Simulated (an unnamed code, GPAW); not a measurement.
## Second-order optical response of TePdS (model structure)

Wanted: χ(2) of TePdS (model structure) below and across the gap. The cell was made here by substitution or stacking, whether or not such a phase is known. The cell is first relaxed with the unnamed code.

Calculated with GPAW 26.7.0; DFT, RPBE, plane-wave PAW (GPAW data sets), scalar-relativistic, independent-particle second-harmonic generation.

## (1) Starting point

The cell holds 3 atoms: 1 Te, 1 Pd and 1 S. Its edges and angles: a = 3.794 Å, b = 3.794 Å, c = 28.949 Å, α = 90.0°, β = 90.0°, γ = 120.0°. All Se replaced by S in a single layer of TePdSe. Vacuum lies along c. The height across the vacuum is the one that the program set for its solve, not the one typed.

## (2) Relaxation

The structure was built or cut out here, so it is relaxed before any spectrum is computed.

This step: DFT, RPBE, plane-wave PAW, default files, scalar-relativistic, relaxation (unnamed code).

input.yaml reads:

```yaml
crystal:
  lattice:
    - [3.7938896042, 0.0, 0.0]
    - [-1.8969448021, 3.2856047764, 0.0]
    - [0.0, 0.0, 18.66527267]
  atoms:
    - { symbol: Te, position: [0.6666666667, 0.3333333333, 0.56896872] }
    - { symbol: Pd, position: [0.0, 0.0, 0.49652134] }
    - { symbol: S, position: [0.3333333333, 0.6666666667, 0.43103128] }
  periodic: [true, true, false]
kpoints:
  mp_grid: { grid: [7, 7, 1] }
scf:
  occupations: { method: fermi_dirac, width: 0.05 }
hamiltonian:
  xc: rpbe
output:
  forces: true
  stress: true
relax:
  f_tol: 0.02
  max_steps: 50
  cell: {}
```

Launch:

```bash
$ dft run input.yaml --threads 1 --pin off --max-ram 4096MiB --backend cpu --events-out ev --progress --plain --runs-dir out
```

Numbers of over 12 decimals in the logs are rounded to 6 here.

Log:

```text
[...]
F+E_penalty+E_count = -14875.44093706 eV   max|allowed force component| = 3.117e-3 eV/Å   (the final SCF, on the basis selected at the relaxed cell)
  cell:  # Å, volume = 369.4550 Å³
    - [3.838810, 0.0, 0]
    - [-1.919405, 3.324507, 0]
    - [0, 0, 28.949280]
  atoms:
    - { symbol: Te, position: [0.666667, 0.333333, 0.368430] }
    - { symbol: Pd, position: [-1.8436289576494773e-18, -5.267511307569934e-19, 0.318521] }
    - { symbol: S, position: [0.333333, 0.666667, 0.277943] }
[key lines of the parts left out:]
SCF converged after 9 iterations
Free energy (F): -14875.440937 eV
Fermi energy:    -5.128917 eV
P = ½ c Tr σ = 0.0357 N/m
```

Run time: 35 s. Hardware: 1 thread of Arm Neoverse V2, shared host; peak memory 0.49 GiB.

With the open boundary the program solves in a cell lengthened to 28.9 Å along the normal; volumes below are of that cell.

The steps of the relaxation:

| step | energy less that of the first step (eV) | largest force component (eV/Å) | volume (Å³) |
| --- | --- | --- | --- |
| 1 | 0.0000 | 1.0530 | 360.86 |
| 2 | -0.0286 | 0.6934 | 368.65 |
| 3 | -0.0667 | 0.1739 | 369.35 |
| 4 | -0.0679 | 0.0164 | 369.00 |
| 5 | -0.0680 | 0.0032 | 369.46 |
| 6* | -0.0683 | 0.0031 | 369.46 |

Relaxation steps marked * repeat the geometry before them on a plane-wave basis chosen anew for their cell, so energy and pressure can jump there.

The run keeps the 6 symmetry operations that it works with, so distortions that break them were not tested.

| cell as run | before | after | change |
| --- | --- | --- | --- |
| a (Å) | 3.794 | 3.839 | +1.2 % |
| b (Å) | 3.794 | 3.839 | +1.2 % |

The atoms that moved most (Å, along periodic axes as changes of fractional coordinates times the final cell, across vacuum about the mean position):

| atom | dx | dy | dz | length |
| --- | --- | --- | --- | --- |
| Pd2 | 0.000 | 0.000 | -0.047 | 0.047 |
| Te1 | 0.000 | 0.000 | 0.046 | 0.046 |

Final coordinates:

```cif
data_structure
_symmetry_space_group_name_H-M 'P 1'
_symmetry_Int_Tables_number 1
_cell_length_a 3.8388
_cell_length_b 3.8388
_cell_length_c 28.9493
_cell_angle_alpha 90.000
_cell_angle_beta 90.000
_cell_angle_gamma 120.000
_cell_volume 369.45
loop_
_atom_site_label
_atom_site_type_symbol
_atom_site_fract_x
_atom_site_fract_y
_atom_site_fract_z
_atom_site_occupancy
Te1 Te 0.66667 0.33333 0.36843 1
Pd2 Pd 0.00000 0.00000 0.31852 1
S3 S 0.33333 0.66667 0.27794 1
```

The relaxation ends with a largest force component of 0.0031 eV/Å.

## (3) Ground state

The self-consistent density comes first; it also tells whether there is a gap, which decides the occupations and the need for a Drude term.

This step: DFT, RPBE, plane-wave PAW (GPAW data sets), scalar-relativistic, ground state (GPAW 26.7.0).

The cell differs from the one that the last finished run ended in (c 28.949 → 18.665 Å).

gs.py reads:

```python
from ase import Atoms
from ase.dft.bandgap import bandgap
from gpaw import GPAW, PW, FermiDirac

atoms = Atoms(['Te', 'Pd', 'S'],
              cell=[[3.838809520102, -0.000000000029, 0.000000000000],
                    [-1.919404760026, 3.324506564712, 0.000000000000],
                    [0.000000000000, 0.000000000000, 18.665272670000]],
              scaled_positions=[[0.666666666667, 0.333333333333, 0.570171328800],
                                [1.000000000000, 1.000000000000, 0.492763063400],
                                [0.333333333333, 0.666666666667, 0.429828671200]],
              pbc=[True, True, False])
atoms.calc = GPAW(mode=PW(400), xc='RPBE', kpts={'size': (7, 7, 1), 'gamma': True},
                  occupations=FermiDirac(0.05), maxiter=150, txt='gs.txt')
print('energy (eV)', atoms.get_potential_energy())
print('Fermi level (eV)', atoms.calc.get_fermi_level())
print('valence electrons', atoms.calc.get_number_of_electrons())
print('gap (eV)', bandgap(atoms.calc, output=None)[0])
print('direct gap (eV)', bandgap(atoms.calc, direct=True, output=None)[0])
atoms.calc.write('gs.gpw')
```

Launch:

```bash
$ OMP_NUM_THREADS=1 python gs.py
```

Log:

```text
__  _  _
 | _ |_)|_||  |
 |__||  | ||/\| - 26.7.0

Versions:
  Python: 3.12.14
  ASE:    3.29.0
  Numpy:  2.5.5
  Scipy:  1.18.1
  Libxc:  7.0.0

Input parameters:
  mode=PW(ecut=400.0),
  kpts=MonkhorstPack(size=(7, 7, 1), gamma=True),
  maxiter=150,
  occupations=Occupations(name='fermi-dirac', width=0.05, fixmagmom=False),
  xc=XC(name='RPBE')

Diagonalizing LCAO Hamiltonian
Converting LCAO to pw mode

[...]
|         18 |         3.266 |     0.000 |
|         19 |         3.708 |     0.000 |

Gap: 0.561 eV
Transition (v -> c):
  (s=0, k=0, n=13, [0.00, 0.00, 0.00]) -> (s=0, k=6, n=14, [0.43, 0.29, 0.00])
Direct/indirect transitions are different
Direct gap: 1.001 eV
Transition at: (s=0, k=2, n=13, [0.29, -0.14, 0.00])
vacuum-level: 3.322  # V

--- standard output ---
energy (eV) -10.359399
Fermi level (eV) -1.792389
valence electrons 28.0
gap (eV) 0.561318
direct gap (eV) 1.001183
[key lines of the parts left out:]
Converged in 18 steps
Free energy:     -10.359699
dipole moment: (-4.255336, -10.775906, 0.143852)  # |e|*Ang
```

Numbers from this step:

```
energy                 : -10.36 eV
Fermi energy           : -1.792 eV
gap on the k-mesh      : 0.5613 eV
direct gap on the mesh : 1.001 eV
electrons              : 28
```

There is a gap, 0.56 eV on this mesh (points off the mesh can give less).

## (4) Momentum matrix elements

First the matrix elements, on the mesh without point-group folding.

This step: DFT, RPBE, plane-wave PAW (GPAW data sets), scalar-relativistic, bands at fixed density, momentum matrix elements (GPAW 26.7.0).

nlo.py reads:

```python
from ase.dft.bandgap import bandgap
from gpaw import GPAW, FermiDirac
from gpaw.nlopt.matrixel import make_nlodata

calc = GPAW('gs.gpw').fixed_density(kpts={'size': (18, 18, 1), 'gamma': True}, nbands=33, convergence={'bands': 27},
                                    occupations=FermiDirac(0.001), symmetry={'point_group': False, 'time_reversal': True}, txt='nlo.txt')
print('gap (eV)', bandgap(calc, output=None)[0])
print('direct gap (eV)', bandgap(calc, direct=True, output=None)[0])
print('top band over the Fermi level (eV)', min(calc.get_eigenvalues(kpt=k)[26] for k in range(len(calc.get_ibz_k_points()))) - calc.get_fermi_level())
calc.write('nlo.gpw', mode='all')
make_nlodata('nlo.gpw', ni=2, nf=27).write('mml.npz')
```

Launch:

```bash
$ OMP_NUM_THREADS=1 python nlo.py
```

Log:

```text
Diagonalizing LCAO Hamiltonian
Converting LCAO to pw mode
convergence criteria:
- Maximum integral of absolute [eigenst]ate change: 4e-08 eV^2 / valence electron
maximum number of iterations: 150

SCF iterations
|iter     |      energy | eigst |  dens |
|iter:   1||             | +2.34 |       |
|iter:   2||             | +0.93 |       |
|iter:   3||             | -0.17 |       |
[...]
|iter:  14||             | -7.07 |       |
|iter:  15||             | -7.28 |       |
|iter:  16||             | -7.48c|       |
SCF steps: 16
  __  _  _
 | _ |_)|_||  |
[...]
Versions:
  Python: 3.12.14
  ASE:    3.29.0
  Numpy:  2.5.5
  Scipy:  1.18.1
  Libxc:  7.0.0

Input parameters:
  mode=PW(ecut=400.0),
  convergence={'bands': 27},
  gpts=array([18, 18, 90]),
  kpts=MonkhorstPack(size=(18, 18, 1), gamma=True),
  maxiter=150,
  nbands=33,
  occupations=Occupations(name='fermi-dirac', width=0.001, fixmagmom=False),
  parallel={},
  symmetry=Symmetry(point_group=False),
  xc=XC(name='RPBE')

--- standard output ---
gap (eV) 0.508478
direct gap (eV) 0.772178
top band over the Fermi level (eV) 9.331735
Calculating momentum matrix elements for spin channel 0.
```

Read-outs, printed or worked out from the files:

* direct gap on the mesh: 0.7722 eV

## (5) Second-harmonic generation

χ(2) couples two photons to one and vanishes in a crystal with a centre of inversion.

This step: DFT, RPBE, plane-wave PAW (GPAW data sets), scalar-relativistic, independent-particle second-harmonic generation (GPAW 26.7.0).

shg.py reads:

```python
import numpy as np
from gpaw.mpi import world
from gpaw.nlopt.basic import NLOData
from gpaw.nlopt.shg import get_shg

nlodata = NLOData.load('mml.npz', comm=world)
w = np.linspace(0.05, 6, 121)
for pol in ['xxy', 'xxz', 'zxx', 'zzz']:
    x = get_shg(nlodata, freqs=w, eta=0.1, pol=pol, eshift=1.0, gauge='lg', out_name=f'shg_{pol}.npy')
    np.savetxt(f'shg_{pol}.txt', np.c_[w, x[1].real * 1e12, x[1].imag * 1e12], fmt='%.5g', header='eV, Re and Im chi(2) in pm/V')
```

Launch:

```bash
$ OMP_NUM_THREADS=1 python shg.py
```

Log:

```text

--- standard output ---
Calculating SHG spectrum (in 1 cores).
Calculation in the lg gauge for element xxy.

Calculating SHG spectrum (in 1 cores).
Calculation in the lg gauge for element xxz.

Calculating SHG spectrum (in 1 cores).
Calculation in the lg gauge for element zxx.

Calculating SHG spectrum (in 1 cores).
Calculation in the lg gauge for element zzz.
```

This step gave:

* largest chi(2) component at low energy: 162.0 nm pm/V
* largest chi(2) at a resonance: 1236 nm pm/V

Table of |χ(2)(−2ω;ω,ω)| by pump photon energy; values in nm pm/V:

| pump photon energy (eV) | xxy | xxz | zxx | zzz |
| --- | --- | --- | --- | --- |
| 0.5 | 244 | 127 | 118 | 36.8 |
| 1.0 | 1217 | 328 | 263 | 65.6 |
| 1.5 | 595 | 377 | 1013 | 97.1 |
| 2.0 | 461 | 121 | 403 | 42.4 |
| 2.5 | 236 | 183 | 85.6 | 48.4 |
| 3.0 | 186 | 236 | 197 | 195 |
| 3.5 | 144 | 92.4 | 133 | 120 |
| 4.0 | 99.5 | 105 | 109 | 36.7 |
| 4.5 | 63.4 | 95.7 | 197 | 78.3 |
| 5.0 | 38.0 | 23.6 | 30.3 | 12.2 |
| 5.5 | 11.2 | 44.5 | 44.1 | 89.3 |
| 6.0 | 5.00 | 16.1 | 65.4 | 49.0 |

## (6) Shift current

Without inversion, absorption moves charge within the cell, which gives a direct current under uniform light.

This step: DFT, RPBE, plane-wave PAW (GPAW data sets), scalar-relativistic, independent-particle shift current (GPAW 26.7.0).

shift.py reads:

```python
import numpy as np
from ase.units import Ha
from gpaw.mpi import world
from gpaw.nlopt.basic import NLOData
from gpaw.nlopt.shift import get_shift

nlodata = NLOData.load('mml.npz', comm=world)
w = np.linspace(0.0, 8, 121)
for pol in ['xxy', 'xxz', 'zxx', 'zzz']:
    x = get_shift(nlodata, freqs=w, eta=0.05, pol=pol, eshift=1.0 / Ha, Etol=0.01, out_name=f'shift_{pol}.npy')
    np.savetxt(f'shift_{pol}.txt', np.c_[w, x[1].real * 1e6], fmt='%.5g', header='eV, sigma in uA/V^2')
```

Launch:

```bash
$ OMP_NUM_THREADS=1 python shift.py
```

Log:

```text

--- standard output ---
Calculating shift current (in 1 cores).
Calculation for element xxy.

Calculating shift current (in 1 cores).
Calculation for element xxz.

Calculating shift current (in 1 cores).
Calculation for element zxx.

Calculating shift current (in 1 cores).
Calculation for element zzz.
```

Read-outs, printed or worked out from the files:

* largest shift conductivity in size: 195.6 nm uA/V²

The shift-current conductivity by photon energy; values in nm uA/V²:

| photon energy (eV) | xxy | xxz | zxx | zzz |
| --- | --- | --- | --- | --- |
| 0.0 | 0 | 0 | 0 | 0 |
| 0.5 | 0.378 | 0.0610 | 0.0937 | -0.0120 |
| 1.0 | 1.11 | 0.158 | 0.266 | -0.0350 |
| 1.5 | 4.54 | 0.463 | 1.08 | -0.151 |
| 2.0 | 92.1 | 0.542 | 12.9 | -0.673 |
| 2.5 | 78.5 | 24.2 | 31.1 | -6.17 |
| 3.0 | 22.9 | 20.7 | 18.8 | -4.07 |
| 3.5 | 31.3 | 15.6 | 10.2 | 0.690 |
| 4.0 | -0.585 | 3.89 | 4.67 | -2.27 |
| 4.5 | 7.80 | -5.12 | 1.89 | -0.305 |
| 5.0 | 4.09 | 1.73 | 2.56 | 1.15 |
| 5.5 | 6.05 | 3.33 | 2.59 | 8.09 |
| 6.0 | -0.676 | 3.15 | 1.88 | 2.42 |
| 6.5 | 0.400 | -0.189 | -6.18 | -5.83 |
| 7.0 | -1.38 | -2.33 | 1.42 | 0.691 |
| 7.5 | -8.89 | 3.59 | 5.55 | 1.90 |
| 8.0 | -0.124 | 3.58 | 21.1 | 8.92 |

## (7) Scissors in SHG of 2 eV

A scissors shift moves all empty bands up rigidly, as a cheap stand-in for the quasiparticle correction.

This step: DFT, RPBE, plane-wave PAW (GPAW data sets), scalar-relativistic, independent-particle second-harmonic generation (GPAW 26.7.0).

shg.py reads:

```python
import numpy as np
from gpaw.mpi import world
from gpaw.nlopt.basic import NLOData
from gpaw.nlopt.shg import get_shg

nlodata = NLOData.load('mml.npz', comm=world)
w = np.linspace(0.05, 6, 121)
for pol in ['xxy', 'xxz']:
    x = get_shg(nlodata, freqs=w, eta=0.05, pol=pol, eshift=2.0, gauge='lg', out_name=f'shg_{pol}.npy')
    np.savetxt(f'shg_{pol}.txt', np.c_[w, x[1].real * 1e12, x[1].imag * 1e12], fmt='%.5g', header='eV, Re and Im chi(2) in pm/V')
```

Launch:

```bash
$ OMP_NUM_THREADS=1 python shg.py
```

Log:

```text

--- standard output ---
Calculating SHG spectrum (in 1 cores).
Calculation in the lg gauge for element xxy.

Calculating SHG spectrum (in 1 cores).
Calculation in the lg gauge for element xxz.
```

This step gave:

- largest chi(2) component at low energy: 65.45 nm pm/V
- largest chi(2) at a resonance: 1193 nm pm/V

The |χ(2)(−2ω;ω,ω)| by pump photon energy; values in nm pm/V:

| pump photon energy (eV) | xxy | xxz |
| --- | --- | --- |
| 0.2 | 67.2 | 50.5 |
| 0.4 | 73.1 | 53.5 |
| 0.6 | 84.9 | 59.2 |
| 0.8 | 107 | 69.3 |
| 1.0 | 153 | 87.9 |
| 1.2 | 272 | 129 |
| 1.4 | 842 | 262 |
| 1.6 | 1146 | 327 |
| 1.8 | 235 | 289 |
| 2.0 | 552 | 283 |
| 2.2 | 250 | 280 |
| 2.4 | 341 | 264 |
| 2.6 | 214 | 136 |
| 2.8 | 257 | 167 |
| 3.0 | 250 | 142 |
| 3.2 | 309 | 300 |
| 3.4 | 118 | 93.1 |
| 3.6 | 129 | 125 |
| 3.8 | 268 | 196 |
| 4.0 | 199 | 238 |
| 4.2 | 329 | 268 |
| 4.4 | 241 | 207 |
| 4.6 | 109 | 61.1 |
| 4.8 | 156 | 71.1 |
| 5.0 | 85.4 | 147 |
| 5.2 | 95.4 | 106 |
| 5.4 | 29.2 | 114 |
| 5.6 | 27.6 | 43.0 |
| 5.8 | 40.7 | 43.9 |
| 6.0 | 30.5 | 9.04 |

The low-energy χ(2) xxy goes from 162 to 65.5 nm pm/V.

## (8) Summary of results

```yaml
largest_chi_2_component_at_low_energy_second_harmonic_generation_xxy_scissors_1_ev: 162 nm pm/V
largest_shift_conductivity_in_size_shift_current_scissors_1_ev: 196 nm uA/V²
largest_chi_2_component_at_low_energy_scissors_in_shg_of_2_ev_xxy: 65.5 nm pm/V
```

In words: χ(2) at low energy, read on the largest component that both runs hold, moves in “scissors in SHG of 2 eV” (-60 %). The largest component at low energy is 162 nm pm/V with a scissors shift of 1 eV; the highest resonance of the components run reaches 1236 nm pm/V on the program's fine grid, a height that hangs on mesh and broadening. Heights and fine structure depend on the k-mesh and the broadening typed. These are independent-particle sums without local fields or excitons; the scissors shift is typed, and χ(2) falls as the gap grows. The scripts print values over the cell's volume; the tables give them times the cell height, 1.87 nm. Spin-orbit coupling is left out although heavy atoms are present. Besides steps told in other documents, this task had 1 step that the program refused or didn't finish; those not told in a step above aren't shown.

[Machine, clock and banner lines and Python warnings are left out of the logs.]

[Logs are printed without paths, hosts, clocks, repeated set-up lines and the standing remarks that a program may print on its own settings, such as how far it seeks lower states.]

[Hosts, paths, dates, database ids (printed as entryN), source tags and the programs' standing remarks are cut or masked in the printed files.]
